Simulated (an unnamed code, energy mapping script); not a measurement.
# NaNiO2: exchange couplings from total energies

Wanted: the magnetic order of NaNiO2, its couplings and an estimate of its ordering temperature, by HSE06.

Main program and level: unnamed code; HSE06; plane waves, collinear spin, no spin–orbit coupling.

**1. Set-up**

It takes space group C2/m (No. 12, monoclinic). The conventional cell has a = 5.330 Å, b = 2.860 Å, c = 5.590 Å, α = 90.00°, β = 110.50°, γ = 90.00°. Na has 6 O at 2.29 to 2.34 Å nearest. Ni has 6 O at 1.95 to 2.17 Å nearest. Nearest to O lie 3 Ni at 1.95 to 2.17 Å and 3 Na at 2.29 to 2.34 Å. Farther neighbours and most contacts between anions are not listed.

Coordinates:

```cif
data_structure
_symmetry_space_group_name_H-M 'C2/m'
_symmetry_Int_Tables_number 12
_cell_length_a 5.3300
_cell_length_b 2.8600
_cell_length_c 5.5900
_cell_angle_alpha 90.000
_cell_angle_beta 110.500
_cell_angle_gamma 90.000
_cell_volume 79.82
loop_
_atom_site_label
_atom_site_type_symbol
_atom_site_symmetry_multiplicity
_atom_site_Wyckoff_symbol
_atom_site_fract_x
_atom_site_fract_y
_atom_site_fract_z
_atom_site_occupancy
Na1 Na 2 d 0.00000 0.50000 0.50000 1
Ni1 Ni 2 a 0.00000 0.00000 0.00000 1
O1 O 4 i 0.27800 0.00000 0.79500 1
```

A hybrid functional removes part of the self-interaction of all shells with no element-specific parameter, at many times the cost.

**2. Parallel start in cell A (8 atoms)**

Each cell gets its own parallel run on the same mesh, so that most of the mesh error cancels in the differences.

Input file input.yaml:

```yaml
crystal:
  lattice:
    - [2.665, -1.43, 0.0]
    - [-2.665, -4.29, 0.0]
    - [-0.707340739, 1.43, -5.235997538]
  atoms:
    - { symbol: Na, position: [0.25, 0.75, 0.5] }
    - { symbol: Na, position: [0.75, 0.25, 0.5] }
    - { symbol: Ni, position: [0.0, 0.0, 0.0], spin: 2.0 }
    - { symbol: Ni, position: [0.5, 0.5, 0.0], spin: 2.0 }
    - { symbol: O, position: [0.622, 0.861, 0.205] }
    - { symbol: O, position: [0.122, 0.361, 0.205] }
    - { symbol: O, position: [0.878, 0.639, 0.795] }
    - { symbol: O, position: [0.378, 0.139, 0.795] }
magnetization:
  spin_polarized: true
kpoints:
  mp_grid: { grid: [7, 4, 4] }
hamiltonian:
  xc: hse06
scf:
  occupations: { method: fermi_dirac, width: 0.05 }
output:
  eigenvalues: true
```

Run with:

```console
> dft run input.yaml --threads 4 --pin off --max-ram 8192MiB --backend cpu --events-out ev --progress --plain --runs-dir out
```

Numbers of over 12 decimals in the logs are rounded to 6 here.

Log:

```text
Engine: dft, aarch64-unknown-linux-gnu
Pseudopotentials: kind: paw
Pseudopotential: Na, paw, valence charge 9, recommended cutoff 420 eV (normal), Na.paw
Pseudopotential: Ni, paw, valence charge 18, recommended cutoff 420 eV (normal), Ni.paw
Pseudopotential: O, paw, valence charge 6, recommended cutoff 420 eV (normal), O.paw
Functional definition: HSE06
  parameter a = 0.25
  parameter omega = 0.11/bohr
  exchange = pbe_x - a*pbe_x_sr(omega) + a*exact_x_sr(omega)
  correlation = pbe_c
Crystal: 8 atoms, lattice volume = 79.816 Å³
Basis set: ecut = 420 eV, 1561 PW (Γ)
Bands: 50, of which v1, the nominal top of the filled ones, is band 39 counted from 1 (38 counted from 0)
Symmetry: 4 space group operations
Space group: C2/m (ITA 12), of the structure as read, at distance tolerance 4.3e-5 Å
Magnetic group: BNS 12.58 (UNI 65), of the structure as read, at distance tolerance 4.3e-5 Å
k-points: 58 of 112
Non-local potential: Na, projectors of the file, l = 0: 3, l = 1: 2, l = 2: 1
Non-local potential: Ni, projectors of the file, l = 0: 3, l = 1: 2, l = 2: 3, l = 3: 1
Non-local potential: O, projectors of the file, l = 0: 2, l = 1: 2, l = 2: 1
PAW form: soft (Blöchl's): semilocal exchange-correlation on the pseudo side does not see the compensation charge
PAW frozen core: Na, regenerated for the run's functional, and the local potential with it (the file was generated under x = pbe(κ = 0.804, μ = 0.219515), c = pbe(β = 0.066725))
PAW frozen core: Ni, regenerated for the run's functional, and the local potential with it (the file was generated under x = pbe(κ = 0.804, μ = 0.219515), c = pbe(β = 0.066725))
PAW frozen core: O, regenerated for the run's functional, and the local potential with it (the file was generated under x = pbe(κ = 0.804, μ = 0.219515), c = pbe(β = 0.066725))
PAW one-centre angular grid: Na, 110 points (default); XC on 96 Gauss nodes
PAW one-centre angular grid: Ni, 590 points (default); XC on 96 Gauss nodes
PAW one-centre angular grid: O, 110 points (default); XC on 96 Gauss nodes
Initial density: superposition of atomic densities (chi_scale 0.1, normalization cell, long waves kept (reshape's long-wave potential 0.10 eV rms))
Starting moments: Σ|m| = 4 μB on 2 of 8 sites
Initial wavefunctions: pseudopotential atomic-orbital guess
Functional: x = pbe(κ = 0.804, μ = 0.219515), c = pbe(β = 0.066725), warm-up for x = pbe(κ = 0.804, μ = 0.219515) + 0.25 (exact − pbe) at short range (hse, ω = 0.207870 Å⁻¹), c = pbe(β = 0.066725); HSE06 as pw.x's `hse` composes it (authors' and Libxc's form: `xc: wpbeh`)
iter 1 solved again at ethr=6.20e-2 eV; its pass at ethr=1.00e-1 eV (dr2=4.83e1 eV) is discarded
SCF iter   1: F=—  HF=-16926.624010 eV  |F-HF|=—  |Δ(HF+E_count)|=         —  Δρ=2.44e-1 (↑6.45e-2 ↓2.44e-1)  dr2=4.77e1  dr2_m=8.42e0  M=1.576 μB ∫|m|=1.596 μB  β_m=0.30  ethr=6.20e-2  ⟨swp⟩=2.0  Hψ=27784  notcnv=0
preconditioner: auto → Kerker (q_TF=auto, 2.718 Å⁻¹)  [metal: Δε(μ)=0.008 eV  Ē_g=17.406 eV  σ=0.050 eV  W_gap=0.04  n_scr=30 (ndim 8)  ℏωp=31.7 eV  f_vac=0.000  D(μ)=4.63/eV (n_scr^D=48)]
spin=Collinear: Kerker preconditioning applied to the charge; magnetization (m = ρ↑ − ρ↓) channel mixes plain (no charge-response kernel on spin).
SCF iter   2: F=—  HF=-16921.784529 eV  |F-HF|=—  |Δ(HF+E_count)|=    4.84e0  Δρ=9.68e-2 (↑9.68e-2 ↓5.31e-2)  dr2=6.29e0  dr2_m=1.64e0  M=2.007 μB ∫|m|=2.087 μB  β_m=0.30  ethr=6.11e-2  ⟨swp⟩=3.0  Hψ=12756  notcnv=0
SCF iter   3: F=—  HF=-16921.109265 eV  |F-HF|=—  |Δ(HF+E_count)|=   6.75e-1  Δρ=4.91e-2 (↑4.41e-2 ↓4.91e-2)  dr2=1.50e0  dr2_m=9.53e-1  M=2.000 μB ∫|m|=2.054 μB  β_m=0.30  ethr=8.06e-3  ⟨swp⟩=3.1  Hψ=12680  notcnv=0  defer=5
SCF iter   4: F=—  HF=-16920.934983 eV  |F-HF|=—  |Δ(HF+E_count)|=   1.74e-1  Δρ=2.74e-2 (↑2.24e-2 ↓2.74e-2)  dr2=2.53e-1  dr2_m=4.03e-1  M=2.000 μB ∫|m|=2.060 μB  β_m=0.30  ethr=1.92e-3  ⟨swp⟩=4.6  Hψ=15849  notcnv=0  defer=27
SCF iter   5: F=—  HF=-16920.956248 eV  |F-HF|=—  |Δ(HF+E_count)|=   2.13e-2  Δρ=2.88e-2 (↑2.88e-2 ↓1.09e-2)  dr2=5.76e-1  dr2_m=2.23e-1  M=2.000 μB ∫|m|=2.069 μB  β_m=1.00  ethr=3.25e-4  ⟨swp⟩=3.9  Hψ=15269  notcnv=0  defer=40
SCF iter   6: F=—  HF=-16920.884414 eV  |F-HF|=—  |Δ(HF+E_count)|=   7.18e-2  Δρ=6.33e-3 (↑4.17e-3 ↓6.33e-3)  dr2=5.13e-2  dr2_m=4.90e-3  M=2.000 μB ∫|m|=2.080 μB  β_m=0.30  ethr=3.25e-4  ⟨swp⟩=4.3  Hψ=14241  notcnv=0  defer=28
SCF iter   7: F=—  HF=-16920.912729 eV  |F-HF|=—  |Δ(HF+E_count)|=   2.83e-2  Δρ=7.17e-3 (↑2.46e-3 ↓7.17e-3)  dr2=3.15e-2  dr2_m=8.28e-3  M=2.000 μB ∫|m|=2.075 μB  β_m=0.30  ethr=6.58e-5  ⟨swp⟩=4.3  Hψ=15295  notcnv=0  defer=27
Mixer restart at iter 7: flushing history
spin-set hold released at iteration 7 (site moments contracting): the magnetisation degrees of freedom join the quasi-Newton model from the next iteration; the mixer history was flushed
SCF iter   8: F=—  HF=-16920.932710 eV  |F-HF|=—  |Δ(HF+E_count)|=   2.00e-2  Δρ=3.65e-3 (↑2.83e-3 ↓3.65e-3)  dr2=4.65e-3  dr2_m=5.62e-3  M=2.000 μB ∫|m|=2.073 μB  β_m=0.57  ethr=4.04e-5  ⟨swp⟩=2.5  Hψ=11190  notcnv=0  defer=3
[...]
SCF 1 converged in 19 iterations: F = -16920.956489 eV  dr2 = 3.19e-11
[...]
greatest PAW one-centre occupation: 1.002 electrons in one spin orbital (limit 2), on the Ni atom at site 3 (counted from 0), in its partial waves of l = 1
hybrid outer 1: dexx = +3.469e-1 eV, tail = 9.90e-4 eV
Exchange kernel: α = 0.2500, screened, ω = 0.2079 Å⁻¹, Wigner–Seitz truncation, v(0) = 1045.9867 eV·Å³, q-mesh 7×4×4, nearest image of the exchange supercell L = 20.20 Å, pair-density grid 20×30×32, without the augmentation charges, whose exchange is taken in its separable form by FFT convolution over the k-point mesh (sized by the pseudopotential files, 20×36×36 at the most), smooth part of the exact exchange by density-matrix convolution
Frozen-core exchange: fock
[...]
preconditioner: auto → none  [insulator: Δε(μ)=1.663 eV  Ē_g=19.555 eV  σ=0.050 eV  W_gap=1.00  n_scr=30 (ndim 8)  ℏωp=31.7 eV  f_vac=0.067  D(μ)=0.00/eV (n_scr^D=0)]
[...]
SCF iter   6: F=—  HF=-16917.691691 eV  |F-HF|=—  |Δ(HF+E_count)|=   7.22e-6  Δρ=3.50e-5 (↑3.29e-5 ↓3.50e-5)  dr2=8.38e-7  dr2_m=7.50e-7  M=2.000 μB ∫|m|=2.329 μB  β_m=0.55  ethr=2.11e-9  ⟨swp⟩=4.0  Hψ=15226  notcnv=0  defer=2
iter 7 solved again at ethr=1.97e-11 eV; its pass at ethr=2.80e-10 eV (dr2=1.53e-8 eV) is discarded
SCF iter   7: F=—  HF=-16917.691698 eV  |F-HF|=—  |Δ(HF+E_count)|=   7.49e-6  Δρ=1.72e-5 (↑1.72e-5 ↓1.41e-5)  dr2=1.50e-7  dr2_m=1.70e-7  M=2.000 μB ∫|m|=2.329 μB  β_m=0.85  ethr=1.97e-11  ⟨swp⟩=2.4  Hψ=29841  notcnv=0  defer=21
SCF iter   8: F=-16917.691700 eV  HF=-16917.691700 eV  |F-HF|=3.71e-8  |Δ(HF+E_count)|=   1.73e-6  Δρ=8.43e-6 (↑7.99e-6 ↓8.43e-6)  dr2=5.95e-8  dr2_m=2.72e-8  M=2.000 μB ∫|m|=2.329 μB  ethr=1.96e-11  ⟨swp⟩=5.0  Hψ=21924  notcnv=0  defer=2
SCF 3 converged in 8 iterations: F = -16917.691700 eV  dr2 = 5.95e-8
hybrid outer 2: dexx = +4.632e-4 eV, tail = 6.33e-6 eV, Δε = 1.77e-2 eV (about 3.33e-3 eV left of the loop's levels)
Exchange kernel: α = 0.2500, screened, ω = 0.2079 Å⁻¹, Wigner–Seitz truncation, v(0) = 1045.9867 eV·Å³, q-mesh 7×4×4, nearest image of the exchange supercell L = 20.20 Å, pair-density grid 20×30×32, without the augmentation charges, whose exchange is taken in its separable form by FFT convolution over the k-point mesh (sized by the pseudopotential files, 20×36×36 at the most), smooth part of the exact exchange by density-matrix convolution
Frozen-core exchange: fock
SCF iter   1: F=—  HF=-16917.691708 eV  |F-HF|=—  |Δ(HF+E_count)|=         —  Δρ=1.91e-5 (↑1.38e-5 ↓1.91e-5)  dr2=2.39e-7  dr2_m=1.41e-7  M=2.000 μB ∫|m|=2.329 μB  β_m=0.30  ethr=1.61e-8  ⟨swp⟩=4.2  Hψ=12304  notcnv=0
preconditioner: auto → none  [insulator: Δε(μ)=1.663 eV  Ē_g=19.556 eV  σ=0.050 eV  W_gap=1.00  n_scr=30 (ndim 8)  ℏωp=31.7 eV  f_vac=0.067  D(μ)=0.00/eV (n_scr^D=0)]
SCF iter   2: F=—  HF=-16917.691709 eV  |F-HF|=—  |Δ(HF+E_count)|=   2.19e-7  Δρ=1.87e-5 (↑1.87e-5 ↓1.67e-5)  dr2=6.04e-8  dr2_m=2.07e-7  M=2.000 μB ∫|m|=2.329 μB  β_m=0.52  ethr=2.12e-10  ⟨swp⟩=4.0  Hψ=13841  notcnv=0  defer=5
SCF iter   3: F=—  HF=-16917.691709 eV  |F-HF|=—  |Δ(HF+E_count)|=   1.55e-7  Δρ=1.53e-5 (↑1.53e-5 ↓1.41e-5)  dr2=3.62e-8  dr2_m=1.50e-7  M=2.000 μB ∫|m|=2.329 μB  β_m=0.76  ethr=2.77e-11  ⟨swp⟩=3.9  Hψ=12333  notcnv=0  defer=7
SCF iter   4: F=—  HF=-16917.691709 eV  |F-HF|=—  |Δ(HF+E_count)|=   4.62e-7  Δρ=9.18e-6 (↑5.74e-6 ↓9.18e-6)  dr2=8.39e-8  dr2_m=1.53e-8  M=2.000 μB ∫|m|=2.329 μB  β_m=0.87  ethr=9.55e-12  ⟨swp⟩=5.1  Hψ=18835  notcnv=0  defer=2
SCF iter   5: F=—  HF=-16917.691709 eV  |F-HF|=—  |Δ(HF+E_count)|=   1.30e-7  Δρ=8.99e-6 (↑4.90e-6 ↓8.99e-6)  dr2=1.02e-7  dr2_m=8.48e-9  M=2.000 μB ∫|m|=2.330 μB  β_m=0.87  ethr=9.55e-12  ⟨swp⟩=5.1  Hψ=18430  notcnv=0  defer=1
SCF iter   6: F=-16917.691709 eV  HF=-16917.691709 eV  |F-HF|=4.00e-9  |Δ(HF+E_count)|=   2.11e-8  Δρ=2.67e-6 (↑2.67e-6 ↓2.62e-6)  dr2=8.63e-9  dr2_m=3.04e-9  M=2.000 μB ∫|m|=2.330 μB  ethr=9.55e-12  ⟨swp⟩=4.0  Hψ=15491  notcnv=0  defer=2
SCF 4 converged in 6 iterations: F = -16917.691709 eV  dr2 = 8.63e-9
hybrid outer 3: dexx = +4.293e-6 eV, tail = 1.03e-7 eV, Δε = 2.18e-3 eV (about 6.43e-4 eV left of the loop's levels)
this state was not tested for a lower state beside it, because the functional holds exact exchange (a hybrid, or Hartree-Fock), whose exchange loop this test does not read (fock_operator); the stability check (scf.self_checks: high) cannot read this state: a pseudopotential is PAW: the check reads norm-conserving sets alone
hybrid SCF converged: 3 outer / 23 inner (+19 warm-up), last move |dexx| = 4.29e-6 eV, tail = 1.03e-7 eV
Magnetization: 2.0000 μB (40.0000 up, 38.0000 down)
Absolute magnetization: 2.3446 μB (∫|ρ↑−ρ↓|, with the PAW one-centre terms)
Spin contamination: 0.0663 ħ² per cell (⟨S²⟩ above its minimum at these occupations)
Per-site moments (μB) at R_I (Å): [(0.00125145, 0.945011), (0.00125145, 0.945011), (0.932123, 0.805007), (0.932123, 0.805007), (0.022335, 0.805007), (0.022335, 0.805007), (0.022335, 0.805007), (0.022335, 0.805007)]
Free energy (F): -16917.691709 eV
Frozen-core exchange: fock
Harris-Foulkes:  -16917.691709 eV  (|F-HF|=4.00e-9)
Internal energy: -16917.691709 eV  (E = F + TS)
E sigma→0 (E₀):  -16917.691709 eV
Fermi energy:    8.742110 eV
--- Per-component energies (eV) ---
  E_band       = -1422.890326
  E_kinetic    = 1494.234072
  E_local      = -12377.083159  (includes V_loc(G=0)·N_el)
  E_nonlocal   = 1686.225577
  E_hartree    = 4977.388914
  E_xc         = -435.067534
  E_vxc        = -552.474209  (∫ρ·V_xc dr)
  E_exx        = -355.520484  (= α·E_x^exact, valence–valence)
  E_paw        = -4155.630000  (= ΣΔE_a)
  E_vpaw       = -917.540197  (= ΣTr[D̂ρ^β])
  E_aug_tail   = 0.010125  (compensation charges beyond the density's cutoff)
  E_ewald      = -7751.642217
  E_core_change = -0.607002  (= ΣΔE_core)
  E_smearing   = -0.000000  (= −TS)
  E_closure    = -0.000000  (closes the sum)
  Σ components = -16917.691709   (vs F -16917.691709, Δ=0.00e0)
--- Band table (eV; the first three rows and the last of 116) ---
  k-point 0 ↑: bands = [... 35 lower, 6.4613, 6.7949, 6.8651, 7.5523, 7.8600, 10.0886, 10.5143, 13.9167, ... 7 higher]
  k-point 1 ↑: bands = [... 35 lower, 6.0791, 6.7016, 6.8271, 7.6013, 7.9001, 10.1628, 10.5475, 14.6665, ... 7 higher]
  k-point 2 ↑: bands = [... 35 lower, 5.7122, 6.6456, 6.7895, 7.6488, 7.9372, 10.2426, 10.5800, 16.2130, ... 7 higher]
  k-point 57 ↓: bands = [... 35 lower, 6.1964, 6.2860, 6.3335, 11.3866, 11.4863, 11.8642, 11.9263, 17.8769, ... 7 higher]
```

The job ended after 2.7 min (4 threads of Arm Neoverse V2, shared host; peak memory 3.7 GiB; 10 min of CPU time).

Spin moment in the sphere by atom:

| atom | spin moment in the sphere (μB) |
| --- | --- |
| Na1 | 0.001 |
| Na2 | 0.001 |
| Ni3 | 0.932 |
| Ni4 | 0.932 |
| O5 | 0.022 |
| O6 | 0.022 |
| O7 | 0.022 |
| O8 | 0.022 |

The run ends ferromagnetic.

**3. Order 2: compensated +−, cell A of 8 atoms**

This order reverses 2 of the 2 neighbours at 2.86 Å and 2 of the 4 neighbours at 3.02 Å, counted for an average magnetic atom.

input.yaml, as its differences from that of step 2:

```diff
@@ -9,3 +9,3 @@
     - { symbol: Ni, position: [0.0, 0.0, 0.0], spin: 2.0 }
-    - { symbol: Ni, position: [0.5, 0.5, 0.0], spin: 2.0 }
+    - { symbol: Ni, position: [0.5, 0.5, 0.0], spin: -2.0 }
     - { symbol: O, position: [0.622, 0.861, 0.205] }
```

Log:

```text
[...]
Crystal: 8 atoms, lattice volume = 79.816 Å³
Basis set: ecut = 420 eV, 1561 PW (Γ)
Bands: 50, of which v1, the nominal top of the filled ones, is band 39 counted from 1 (38 counted from 0)
Symmetry: 2 space group operations
[...]
k-points: 58 of 112
[...]
Starting moments: Σ|m| = 4 μB on 2 of 8 sites
Starting magnetic order: antiferromagnet; a translation exchanges its spin sublattices: spin-degenerate at every k-point
[...]
the translation (0.5, 0.5, 0) carries every atom to within crystal.symmetry.tolerance of an atom of its element with the starting moment reversed, but both spin channels are solved: under a hybrid functional one channel is solved only on norm-conserving pseudopotentials (hamiltonian.pseudopotentials.kind)
[...]
SCF iter  21: F=-16920.936131 eV  HF=-16920.936131 eV  |F-HF|=3.86e-10  |Δ(HF+E_count)|=   2.22e-9  Δρ=5.72e-7 (↑5.12e-7 ↓5.72e-7)  dr2=4.53e-10  dr2_m=7.58e-11  M=0.000 μB ∫|m|=2.029 μB  ethr=2.66e-12  ⟨swp⟩=3.3  Hψ=12855  notcnv=0
SCF 1 converged in 21 iterations: F = -16920.936131 eV  dr2 = 4.53e-10
[...]
Frozen-core exchange: fock
[...]
SCF 2 stopped early in 9 iterations: F = -16917.692513 eV  dr2 = 3.56e-5
[...]
hybrid outer 1: dexx = +3.240e-1 eV, tail = 1.01e-3 eV
[...]
Frozen-core exchange: fock
[...]
SCF 3 converged in 10 iterations: F = -16917.691336 eV  dr2 = 3.60e-8
[...]
Frozen-core exchange: fock
[...]
SCF 4 converged in 7 iterations: F = -16917.691342 eV  dr2 = 3.41e-8
[...]
Magnetization: -0.0000 μB (39.0000 up, 39.0000 down)
Absolute magnetization: 2.4296 μB (∫|ρ↑−ρ↓|, with the PAW one-centre terms)
[...]
Per-site moments (μB) at R_I (Å): [(-1.1919205046000012e-8, 0.945011), (-1.1919204959985422e-8, 0.945011), (0.932423, 0.805007), (-0.932420, 0.805007), (0.085118, 0.805007), (-0.085120, 0.805007), (-0.085120, 0.805007), (0.085118, 0.805007)]
Free energy (F): -16917.691343 eV
Frozen-core exchange: fock
[...]
Internal energy: -16917.691343 eV  (E = F + TS)
E sigma→0 (E₀):  -16917.691343 eV
Fermi energy:    8.738481 eV
[...]
--- Band table (eV; the first three rows and the last of 116) ---
  k-point 0 ↑: bands = [... 35 lower, 6.5701, 6.8154, 6.8902, 7.7458, 10.2716, 11.5340, 11.9230, 14.0186, ... 7 higher]
  k-point 1 ↑: bands = [... 35 lower, 6.2684, 6.7775, 6.8440, 7.7895, 10.3366, 11.5767, 11.9547, 14.7517, ... 7 higher]
  k-point 2 ↑: bands = [... 35 lower, 6.1844, 6.7399, 6.8038, 7.8308, 10.4036, 11.6213, 11.9820, 16.2260, ... 7 higher]
  k-point 57 ↓: bands = [... 35 lower, 5.7532, 6.1040, 6.2679, 7.3087, 10.1953, 11.4391, 11.8952, 17.8326, ... 7 higher]
```

Wall time 2.8 min (4 threads); peak memory 3.6 GiB; 10 min of CPU time.

Spin moment in the sphere by atom:

| atom | spin moment in the sphere (μB) |
| --- | --- |
| Na1 | 0.000 |
| Na2 | 0.000 |
| Ni3 | 0.932 |
| Ni4 | -0.932 |
| O5 | 0.085 |
| O6 | -0.085 |
| O7 | -0.085 |
| O8 | 0.085 |

The run ends antiferromagnetic, 0.18 meV a magnetic atom above the parallel order of its cell.

(Part 1 of 2 ends here.)

[Logs and program files are shortened in this print: banners, set-up blocks, solver, clock and traceback lines can be left out without a mark of their own.]

[Logs are printed without paths, hosts, clocks, repeated set-up lines and the standing remarks that a program may print on its own settings, such as how far it seeks lower states.]

[Hosts, paths, dates, database ids (printed as entryN), source tags and the programs' standing remarks are cut or masked in the printed files.]

[Where a cell is said to come from a database of computed structures, the database is the Materials Project.]
